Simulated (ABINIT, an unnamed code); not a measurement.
# A GW chain in ABINIT: KIO3 (R3c), part 2 of 3

Wanted: ground state, empty states, screening and self-energy for KIO3 (R3c).

ABINIT 10.8.3; PBEsol and many-body steps on it, plane waves. Known limits of the many-body steps: not at the basis limit; no spin-orbit coupling; coarse k mesh.

So far. Step 2 (Ground state): The gap is direct, at Γ.

### 3. Bands along the symmetry lines

Level of this step: DFT, PBEsol, plane waves, norm-conserving pseudopotentials (ABINIT).

Levels along a band path, at the cheap level, show where the edges lie and whether the meshes to come will hold them.

run.abi

```
acell 3*1.0 Angstrom
rprim 
  3.140576631896 1.813212763813 5.136469555108
  -3.140576631896 1.813212763813 5.136469555108
  0.000000000000 -3.626425527694 5.136469555084
ntypat 3
znucl 19 53 8
natom 10
typat 1 1 2 2 3 3 3 3 3 3
xred 
  0.245790140000 0.245790140000 0.245790140000
  0.745790140000 0.745790140000 0.745790140000
  0.995903270000 0.995903270000 0.995903270000
  0.495903270000 0.495903270000 0.495903270000
  0.227187760000 0.740064830000 0.853433150000
  0.853433150000 0.227187760000 0.740064830000
  0.740064830000 0.853433150000 0.227187760000
  0.727187760000 0.353433150000 0.240064830000
  0.240064830000 0.727187760000 0.353433150000
  0.353433150000 0.240064830000 0.727187760000
pp_dirpath "pseudos"
pseudos "K.upf, I.upf, O.upf"
ecut 36
iscf -2
irdden 1
kptopt 0
nkpt 31
kpt 
  0.00000000 0.00000000 0.00000000
  0.12500000 0.12500000 0.12500000
  0.25000000 0.25000000 0.25000000
  0.37500000 0.37500000 0.37500000
  0.50000000 0.50000000 0.50000000
  0.56256427 0.43743573 0.50000000
  0.62512854 0.37487146 0.50000000
  0.68769282 0.31230718 0.50000000
  0.75025709 0.24974291 0.50000000
  0.50000000 -0.24974291 0.24974291
  0.50000000 -0.18730718 0.18730718
  0.50000000 -0.12487146 0.12487146
  0.50000000 -0.06243573 0.06243573
  0.50000000 0.00000000 0.00000000
  0.37500000 0.00000000 0.00000000
  0.25000000 0.00000000 0.00000000
  0.12500000 0.00000000 0.00000000
  0.00000000 0.00000000 0.00000000
  0.09371786 -0.09371786 0.00000000
  0.18743572 -0.18743572 0.00000000
  0.28115359 -0.28115359 0.00000000
  0.37487145 -0.37487145 0.00000000
  0.62512855 0.00000000 0.37487145
  0.59384641 0.00000000 0.40615359
  0.56256427 0.00000000 0.43743572
  0.53128214 0.00000000 0.46871786
  0.50000000 0.00000000 0.50000000
  0.37500000 0.00000000 0.37500000
  0.25000000 0.00000000 0.25000000
  0.12500000 0.00000000 0.12500000
  0.00000000 0.00000000 0.00000000
istwfk *1
nband 41
nbdbuf 2
tolwfr 1e-08
nstep 40
prtwf 0
prtvol 0
indata_prefix "in"
outdata_prefix "out"
tmpdata_prefix "tmp"
```

On the command line:

```
> OMP_NUM_THREADS=1 mpirun -n 4 abinit run.abi > log
```

Numbers of over 12 decimals in the logs are rounded to 6 here.

What it wrote:

```text
.Version 10.8.3 of ABINIT. v10.8.2 released Aug 2026.

 Symmetries : space group R3 c (#161); Bravais hR (rhombohedral)
[... echo of the input left out ...]
== DATASET  1 ==================================================================
-   mpi_nproc: 4, omp_nthreads: 1 (-1 if OMP is not activated)

--- !DatasetInfo
iteration_state: {dtset: 1, }
dimensions: {natom: 10, nkpt: 31, mband: 41, nsppol: 1, nspinor: 1, nspden: 1, mpw: 12262, }
cutoff_energies: {ecut:  36.0, pawecutdg:  -1.0, }
electrons: {nelect:   6.80000000E+01, charge:   0.00000000E+00, occopt:   1.00000000E+00, tsmear:   1.00000000E-02, }

 Real(R)+Recip(G) space primitive vectors, cartesian coordinates (Bohr,Bohr^-1):
 R(1)=  5.9348297  3.4264755  9.7065207  G(1)=  0.0842484  0.0486408  0.0343412
 R(2)= -5.9348297  3.4264755  9.7065207  G(2)= -0.0842484  0.0486408  0.0343412
 R(3)=  0.0000000 -6.8529511  9.7065207  G(3)=  0.0000000 -0.0972817  0.0343412
 Unit cell volume ucvol=  1.1843246E+03 bohr^3
 Angles (23,13,12)=  5.99318703E+01  5.99318703E+01  5.99318703E+01 degrees

 getcut: wavevector=  0.0000  0.0000  0.0000  ngfft=  72  72  72
         ecut(hartree)=     36.000   => boxcut(ratio)=   2.24352

 getcut : COMMENT -
  Note that boxcut > 2.2 ; recall that boxcut=Gcut(box)/Gcut(sphere) = 2
  is sufficient for exact treatment of convolution.
  Such a large boxcut is a waste : you could raise ecut
  e.g. ecut=   45.300614 Hartrees makes boxcut=2

--- Pseudopotential description ------------------------------------------------
- K Generated using ONCVPSP code by D. R. Hamann
- 19.00000   9.00000  180301                  znucl, zion, pspdat
12 -116133 2 -1 2250                          pspcod,pspxc,lmax,lloc,mmax
     nproj     2     2     2
  pspatm : epsatm=    8.32504554
         --- l  ekb(1:nproj) -->
             0   10.921326    0.816676
             1    4.431000    0.560368
             2   -3.384038   -1.043186
 pspatm: atomic psp has been read  and splines computed

- I Generated using ONCVPSP code by D. R. Hamann
- 53.00000   7.00000  180301                  znucl, zion, pspdat
12 -116133 2 -1 1182                          pspcod,pspxc,lmax,lloc,mmax
     nproj     2     2     2
  pspatm : epsatm=   18.14238455
         --- l  ekb(1:nproj) -->
[...]
pspatm: atomic psp has been read  and splines computed

- O Generated using ONCVPSP code by D. R. Hamann
-  8.00000   6.00000  180301                  znucl, zion, pspdat
12 -116133 2 -1 936                           pspcod,pspxc,lmax,lloc,mmax
     nproj     2     2     1
  pspatm : epsatm=    6.22910120
         --- l  ekb(1:nproj) -->
[...]
2   -1.335834
 pspatm: atomic psp has been read  and splines computed

--------------------------------------------------------------------------------

================================================================================
[...]
2.4167E-01  2.8041E-01  3.3071E-01  3.3071E-01  3.6107E-01

--- !ResultsGS
iteration_state: {dtset: 1, }
comment   : Summary of ground state results
lattice_vectors:
- [  5.9348297,   3.4264755,   9.7065207, ]
- [ -5.9348297,   3.4264755,   9.7065207, ]
- [  0.0000000,  -6.8529511,   9.7065207, ]
lattice_lengths: [  11.88190,   11.88190,   11.88190, ]
lattice_angles: [ 59.932,  59.932,  59.932, ] # degrees, (23, 13, 12)
lattice_volume:   1.1843246E+03
convergence: {deltae:  0.000E+00, res2:  0.000E+00, residm:  9.993E-09, diffor:  0.000E+00, }
etotal    :  -1.84642690E+02
entropy   :   0.00000000E+00
fermie    :   8.06867308E-02
cartesian_stress_tensor: null
pressure_GPa: null
xred      :
- [  2.4579E-01,   2.4579E-01,   2.4579E-01,  K]
- [  7.4579E-01,   7.4579E-01,   7.4579E-01,  K]
- [  9.9590E-01,   9.9590E-01,   9.9590E-01,  I]
- [  4.9590E-01,   4.9590E-01,   4.9590E-01,  I]
- [  2.2719E-01,   7.4006E-01,   8.5343E-01,  O]
- [  8.5343E-01,   2.2719E-01,   7.4006E-01,  O]
- [  7.4006E-01,   8.5343E-01,   2.2719E-01,  O]
- [  7.2719E-01,   3.5343E-01,   2.4006E-01,  O]
- [  2.4006E-01,   7.2719E-01,   3.5343E-01,  O]
- [  3.5343E-01,   2.4006E-01,   7.2719E-01,  O]
cartesian_forces: null
force_length_stats: {min: null, max: null, mean: null, }

 Integrated electronic density in atomic spheres:
 ------------------------------------------------
 Atom  Sphere_radius  Integrated_density
[...]
================================================================================

 ----iterations are completed or convergence reached----

 Mean square residual over all n,k,spin=   66.055E-10; max=  99.930E-10
 reduced coordinates (array xred) for   10 atoms
[...]
0.240064830000      0.727187760000      0.353433150000
       0.353433150000      0.240064830000      0.727187760000

 cartesian coordinates (angstrom) at end:
    1      0.000000    -1.671e-11     3.787481
    2      0.000000    -5.071e-11    11.492185
    3     -0.000000    -6.772e-11    15.346280
[...]
9     -1.529847     0.472136     6.783662
   10      0.356042    -1.560954     6.783662
 length scales=  1.889726125908  1.889726125908  1.889726125908 bohr
              =  1.000000000000  1.000000000000  1.000000000000 angstroms
 prteigrs : about to open file out_EIG
 Eigenvalues (hartree) for nkpt=  31  k points:
 kpt#   1, nband= 41, wtk=  1.00000, kpt=  0.0000  0.0000  0.0000 (reduced coord)
[...]
kpt#   2, nband= 41, wtk=  1.00000, kpt=  0.1250  0.1250  0.1250 (reduced coord)
[...]
kpt#   3, nband= 41, wtk=  1.00000, kpt=  0.2500  0.2500  0.2500 (reduced coord)
[...]
kpt#  30, nband= 41, wtk=  1.00000, kpt=  0.1250  0.0000  0.1250 (reduced coord)
[...]
0.35788
 kpt#  31, nband= 41, wtk=  1.00000, kpt=  0.0000  0.0000  0.0000 (reduced coord)
[...]
0.02172    0.02172    0.03447    0.03447    0.03499    0.03710    0.04656    0.04656
   0.05965    0.08069    0.18390    0.18390    0.24167    0.28041    0.33071    0.33071
   0.36107

== END DATASET(S) ==============================================================
================================================================================

 -outvars: echo values of variables after computation  --------
            nband          41
             nkpt          31
          spgroup         161
 [... the other variables as echoed above ...]

 Calculation completed.
```

This step gave:

| Property | Result |
| --- | --- |
| gap | 2.808 eV |
| k of the valence top | 0, 0, 0 |
| k of the conduction bottom | 0, 0, 0 |
| least direct gap | 2.808 eV |

The gap is 2.808 eV, as in the run before at this level.

Electronic bands along the path, in eV, zero at the top of the highest filled band:

| point | band 31 | band 32 | band 33 | band 34 | band 35 | band 36 | band 37 | band 38 |
| --- | --- | --- | --- | --- | --- | --- | --- | --- |
| Γ | -0.93 | -0.93 | -0.57 | 0.00 | 2.81 | 2.81 | 4.38 | 5.43 |
| halfway | -1.03 | -1.03 | -0.58 | -0.28 | 3.42 | 3.42 | 4.76 | 5.58 |
| T | -1.16 | -1.16 | -0.56 | -0.56 | 4.79 | 4.79 | 4.79 | 4.79 |
| halfway | -1.11 | -1.11 | -0.60 | -0.60 | 4.14 | 4.14 | 5.08 | 5.08 |
| H2 | -0.95 | -0.95 | -0.61 | -0.61 | 3.85 | 3.85 | 5.18 | 5.18 |
| jump to H0 | -0.95 | -0.95 | -0.61 | -0.61 | 3.85 | 3.85 | 5.18 | 5.18 |
| halfway | -0.87 | -0.87 | -0.58 | -0.58 | 4.15 | 4.15 | 5.15 | 5.15 |
| L | -0.85 | -0.85 | -0.57 | -0.57 | 4.65 | 4.65 | 4.89 | 4.89 |
| halfway | -1.01 | -0.89 | -0.65 | -0.21 | 3.41 | 3.41 | 4.89 | 5.65 |
| Γ | -0.93 | -0.93 | -0.57 | 0.00 | 2.81 | 2.81 | 4.38 | 5.43 |
| halfway | -0.94 | -0.82 | -0.69 | -0.27 | 3.28 | 3.90 | 5.16 | 5.52 |
| S0 | -0.96 | -0.85 | -0.74 | -0.48 | 3.82 | 4.02 | 4.57 | 5.80 |
| jump to S2 | -0.96 | -0.85 | -0.74 | -0.48 | 3.82 | 4.02 | 4.57 | 5.80 |
| halfway | -1.02 | -0.91 | -0.75 | -0.46 | 3.47 | 4.13 | 4.21 | 6.21 |
| F | -1.04 | -0.99 | -0.68 | -0.48 | 3.33 | 4.08 | 4.17 | 6.27 |
| halfway | -1.05 | -0.95 | -0.63 | -0.25 | 3.06 | 3.63 | 5.16 | 5.35 |
| Γ | -0.93 | -0.93 | -0.57 | 0.00 | 2.81 | 2.81 | 4.38 | 5.43 |

### 4. Empty states on the mesh, 2×2×2 mesh, 544 bands

The sums over transitions need many empty states on a uniform mesh; this step solves for them.

run.abi

```
acell 3*1.0 Angstrom
rprim 
  3.140576631896 1.813212763813 5.136469555108
  -3.140576631896 1.813212763813 5.136469555108
  0.000000000000 -3.626425527694 5.136469555084
ntypat 3
znucl 19 53 8
natom 10
typat 1 1 2 2 3 3 3 3 3 3
xred 
  0.245790140000 0.245790140000 0.245790140000
  0.745790140000 0.745790140000 0.745790140000
  0.995903270000 0.995903270000 0.995903270000
  0.495903270000 0.495903270000 0.495903270000
  0.227187760000 0.740064830000 0.853433150000
  0.853433150000 0.227187760000 0.740064830000
  0.740064830000 0.853433150000 0.227187760000
  0.727187760000 0.353433150000 0.240064830000
  0.240064830000 0.727187760000 0.353433150000
  0.353433150000 0.240064830000 0.727187760000
pp_dirpath "pseudos"
pseudos "K.upf, I.upf, O.upf"
ecut 36
ngkpt 2 2 2
nshiftk 1
shiftk 0 0 0
kptopt 1
chksymbreak 0
iscf -2
irdden 1
istwfk *1
nband 544
nbdbuf 48
tolwfr 1e-09
nstep 60
prtvol 0
indata_prefix "in"
outdata_prefix "out"
tmpdata_prefix "tmp"
```

What it wrote:

```text
.Version 10.8.3 of ABINIT. v10.8.2 released Aug 2026.

 Symmetries : space group R3 c (#161); Bravais hR (rhombohedral)
[... echo of the input left out ...]
== DATASET  1 ==================================================================
-   mpi_nproc: 4, omp_nthreads: 1 (-1 if OMP is not activated)

--- !DatasetInfo
iteration_state: {dtset: 1, }
dimensions: {natom: 10, nkpt: 4, mband: 544, nsppol: 1, nspinor: 1, nspden: 1, mpw: 12262, }
cutoff_energies: {ecut:  36.0, pawecutdg:  -1.0, }
electrons: {nelect:   6.80000000E+01, charge:   0.00000000E+00, occopt:   1.00000000E+00, tsmear:   1.00000000E-02, }

 Real(R)+Recip(G) space primitive vectors, cartesian coordinates (Bohr,Bohr^-1):
 R(1)=  5.9348297  3.4264755  9.7065207  G(1)=  0.0842484  0.0486408  0.0343412
 R(2)= -5.9348297  3.4264755  9.7065207  G(2)= -0.0842484  0.0486408  0.0343412
 R(3)=  0.0000000 -6.8529511  9.7065207  G(3)=  0.0000000 -0.0972817  0.0343412
 Unit cell volume ucvol=  1.1843246E+03 bohr^3
 Angles (23,13,12)=  5.99318703E+01  5.99318703E+01  5.99318703E+01 degrees

 getcut: wavevector=  0.0000  0.0000  0.0000  ngfft=  72  72  72
         ecut(hartree)=     36.000   => boxcut(ratio)=   2.24352

 getcut : COMMENT -
  Note that boxcut > 2.2 ; recall that boxcut=Gcut(box)/Gcut(sphere) = 2
  is sufficient for exact treatment of convolution.
  Such a large boxcut is a waste : you could raise ecut
  e.g. ecut=   45.300614 Hartrees makes boxcut=2

--- Pseudopotential description ------------------------------------------------
- K Generated using ONCVPSP code by D. R. Hamann
- 19.00000   9.00000  180301                  znucl, zion, pspdat
12 -116133 2 -1 2250                          pspcod,pspxc,lmax,lloc,mmax
     nproj     2     2     2
  pspatm : epsatm=    8.32504554
         --- l  ekb(1:nproj) -->
             0   10.921326    0.816676
             1    4.431000    0.560368
             2   -3.384038   -1.043186
 pspatm: atomic psp has been read  and splines computed

- I Generated using ONCVPSP code by D. R. Hamann
- 53.00000   7.00000  180301                  znucl, zion, pspdat
12 -116133 2 -1 1182                          pspcod,pspxc,lmax,lloc,mmax
     nproj     2     2     2
  pspatm : epsatm=   18.14238455
         --- l  ekb(1:nproj) -->
[...]
pspatm: atomic psp has been read  and splines computed

- O Generated using ONCVPSP code by D. R. Hamann
-  8.00000   6.00000  180301                  znucl, zion, pspdat
12 -116133 2 -1 936                           pspcod,pspxc,lmax,lloc,mmax
     nproj     2     2     1
  pspatm : epsatm=    6.22910120
         --- l  ekb(1:nproj) -->
[...]
2   -1.335834
 pspatm: atomic psp has been read  and splines computed

--------------------------------------------------------------------------------

================================================================================
[...]
-9.3655E-01 -9.3609E-01 -6.6212E-01 -6.4249E-01 -5.5707E-01 -5.5707E-01
 -5.4494E-01 -5.4494E-01 -3.5383E-01 -3.3455E-01 -3.3455E-01 -3.3377E-01
 -3.3313E-01 -3.3158E-01 -3.3158E-01 -2.6272E-01 -1.4782E-01 -1.4782E-01
[...]
4.0103E+00  4.0166E+00  4.0266E+00  4.0322E+00  4.0349E+00  4.0349E+00
  4.0644E+00  4.0644E+00  4.0704E+00  4.0705E+00  4.0759E+00  4.0950E+00
  4.1018E+00  4.1032E+00  4.1090E+00  4.1312E+00
 prteigrs : prtvol=0 or 1, do not print more k-points.

--- !ResultsGS
iteration_state: {dtset: 1, }
comment   : Summary of ground state results
lattice_vectors:
- [  5.9348297,   3.4264755,   9.7065207, ]
- [ -5.9348297,   3.4264755,   9.7065207, ]
- [  0.0000000,  -6.8529511,   9.7065207, ]
lattice_lengths: [  11.88190,   11.88190,   11.88190, ]
lattice_angles: [ 59.932,  59.932,  59.932, ] # degrees, (23, 13, 12)
lattice_volume:   1.1843246E+03
convergence: {deltae:  0.000E+00, res2:  0.000E+00, residm:  9.950E-10, diffor:  0.000E+00, }
etotal    :  -1.84642690E+02
entropy   :   0.00000000E+00
fermie    :   8.06867308E-02
cartesian_stress_tensor: null
pressure_GPa: null
xred      :
- [  2.4579E-01,   2.4579E-01,   2.4579E-01,  K]
- [  7.4579E-01,   7.4579E-01,   7.4579E-01,  K]
- [  9.9590E-01,   9.9590E-01,   9.9590E-01,  I]
- [  4.9590E-01,   4.9590E-01,   4.9590E-01,  I]
- [  2.2719E-01,   7.4006E-01,   8.5343E-01,  O]
- [  8.5343E-01,   2.2719E-01,   7.4006E-01,  O]
- [  7.4006E-01,   8.5343E-01,   2.2719E-01,  O]
- [  7.2719E-01,   3.5343E-01,   2.4006E-01,  O]
- [  2.4006E-01,   7.2719E-01,   3.5343E-01,  O]
- [  3.5343E-01,   2.4006E-01,   7.2719E-01,  O]
cartesian_forces: null
force_length_stats: {min: null, max: null, mean: null, }

 Integrated electronic density in atomic spheres:
 ------------------------------------------------
 Atom  Sphere_radius  Integrated_density
[...]
================================================================================

 ----iterations are completed or convergence reached----

 Mean square residual over all n,k,spin=   43.345E-11; max=  99.497E-11
 reduced coordinates (array xred) for   10 atoms
[...]
0.240064830000      0.727187760000      0.353433150000
       0.353433150000      0.240064830000      0.727187760000

 cartesian coordinates (angstrom) at end:
    1      0.000000    -1.671e-11     3.787481
    2      0.000000    -5.071e-11    11.492185
[...]
9     -1.529847     0.472136     6.783662
   10      0.356042    -1.560954     6.783662
 length scales=  1.889726125908  1.889726125908  1.889726125908 bohr
              =  1.000000000000  1.000000000000  1.000000000000 angstroms
 prteigrs : about to open file out_EIG
 Eigenvalues (hartree) for nkpt=   4  k points:
 kpt#   1, nband=544, wtk=  0.12500, kpt=  0.0000  0.0000  0.0000 (reduced coord)
[...]
4.01026    4.01661    4.02661    4.03223    4.03492    4.03493    4.06436    4.06445
   4.07043    4.07052    4.07592    4.09502    4.10185    4.10320    4.10903    4.13123
 prteigrs : prtvol=0 or 1, do not print more k-points.

== END DATASET(S) ==============================================================
================================================================================

 -outvars: echo values of variables after computation  --------
            nband         544
             nkpt           4
          spgroup         161
 [... the other variables as echoed above ...]

 Calculation completed.
```

This step gave:

```yaml
gap: 2.808 eV
k_of_the_valence_top: 0, 0, 0
k_of_the_conduction_bottom: 0, 0, 0
least_direct_gap: 2.808 eV
k_points_computed: 4
lowest_point_of_the_top_converged_band_above_the_valence_top: 103.4637 eV
```

On this mesh the gap is 2.808 eV.

### 5. Screening, 2×2×2 mesh, 496 bands, screening to 217.7 eV

The RPA dielectric matrix is built and inverted for each q.

This step: RPA screening on PBEsol, plane waves, norm-conserving pseudopotentials.

run.abi, as its differences from that of step 4:

```diff
@@ -28,10 +28,11 @@
 chksymbreak 0
-iscf -2
-irdden 1
 istwfk *1
-nband 544
-nbdbuf 48
-tolwfr 1e-09
-nstep 60
-prtvol 0
+occopt 1
+irdwfk 1
+optdriver 3
+nband 496
+ecuteps 8
+inclvkb 2
+awtr 1
+symchi 1
 indata_prefix "in"
```

What it wrote:

```text
.Version 10.8.3 of ABINIT. v10.8.2 released Aug 2026.

 Symmetries : space group R3 c (#161); Bravais hR (rhombohedral)
[... echo of the input left out ...]
== DATASET  1 ==================================================================
-   mpi_nproc: 4, omp_nthreads: 1 (-1 if OMP is not activated)

--- !DatasetInfo
iteration_state: {dtset: 1, }
dimensions: {natom: 10, nkpt: 4, mband: 496, nsppol: 1, nspinor: 1, nspden: 1, mpw: 12262, }
cutoff_energies: {ecut:  36.0, pawecutdg:  -1.0, }
electrons: {nelect:   6.80000000E+01, charge:   0.00000000E+00, occopt:   1.00000000E+00, tsmear:   1.00000000E-02, }

 SCREENING: Calculation of the susceptibility and dielectric matrices

 Based on a program developped by R.W. Godby, V. Olevano, G. Onida, and L. Reining.
 Incorporated in ABINIT by V. Olevano, G.-M. Rignanese, and M. Torrent.
.Using double precision arithmetic ; gwpc =  8

[... cell and pseudopotentials left out ...]
--------------------------------------------------------------------------------

 ==== K-mesh for the wavefunctions ====
 Number of points in the irreducible wedge :     4
[... list of points left out ...]
 Together with  6 symmetry operations and time-reversal symmetry
 yields     8 points in the full Brillouin Zone.

 ==== Q-mesh for the screening function ====
 Number of points in the irreducible wedge :     4
[... list of points left out ...]
 Together with  6 symmetry operations and time-reversal symmetry
 yields     8 points in the full Brillouin Zone.

 setmesh: FFT mesh size selected  =    48x   48x   48
          total number of points  =       110592

 vcoul_init : cutoff-mode = AUXILIARY_FUNCTION
 q-points for optical limit:   1
     1)      0.000010    0.000020    0.000030

- screening: taking advantage of time-reversal symmetry
- Maximum band index for partially occupied states nbvw = 34
- Remaining bands to be divided among processors   nbcw = 462
- Number of bands treated by each node ~115

 Number of electrons calculated from density =   68.0000; Expected =   68.0000
 average of density, n =  0.057417
 r_s =    1.6080
 omega_plasma =   23.1140 [eV]

 calculating chi0 at frequencies [eV] :
  1    0.000000E+00    0.000000E+00
  2    0.000000E+00    2.311398E+01

--------------------------------------------------------------------------------
  q-point number  1        q = ( 0.000000, 0.000000, 0.000000) [r.l.u.]
--------------------------------------------------------------------------------
[... chi0 elements left out ...]
 For q-point:  0.000010 0.000020 0.000030
  dielectric constant =   3.4377
  dielectric constant without local fields =   4.0994

  Average fulfillment of the sum rule on Im[epsilon] for q-point    1 :     80.03  [%]
[... wings left out ...]
  q-point number  2        q = ( 0.500000, 0.000000, 0.000000) [r.l.u.]
--------------------------------------------------------------------------------
[... chi0 elements left out ...]
  Average fulfillment of the sum rule on Im[epsilon] for q-point    2 :     82.78  [%]

 [... 2 further q-points ...]
```

This step gave:

```
ε∞ with local fields, on this mesh, along the program's q direction : 3.438
the same without local fields                                       : 4.099
plasma frequency                                                    : 23.11 eV
plane waves in the screening matrix                                 : 1243
```

Local fields lower ε∞ by 16 %. On a Γ-centred mesh this coarse the value itself is usually too large, while a short band sum pulls it down.

(Continued in part 3 of 3.)

[Paths, hosts, dates, memory and timing lines, banners, echoed tables and standing remarks are left out of the program output.]

[Logs are printed without paths, hosts, clocks, repeated set-up lines and the standing remarks that a program may print on its own settings, such as how far it seeks lower states.]

[Runs of the session that timed out or met a known fault of the program may be left out.]

[Hosts, paths, dates, database ids (printed as entryN), source tags and the programs' standing remarks are cut or masked in the printed files.]

[G0W0 gaps are taken among the corrected bands and points alone; a level outside them can change the order at an edge.]

[Where the unnamed code stands beside ABINIT at settings called matched, ABINIT's density can come from a denser mesh and the files from another edition; pairs whose starting gaps differed by over 0.03 eV were left out, so agreement reads better than it is.]
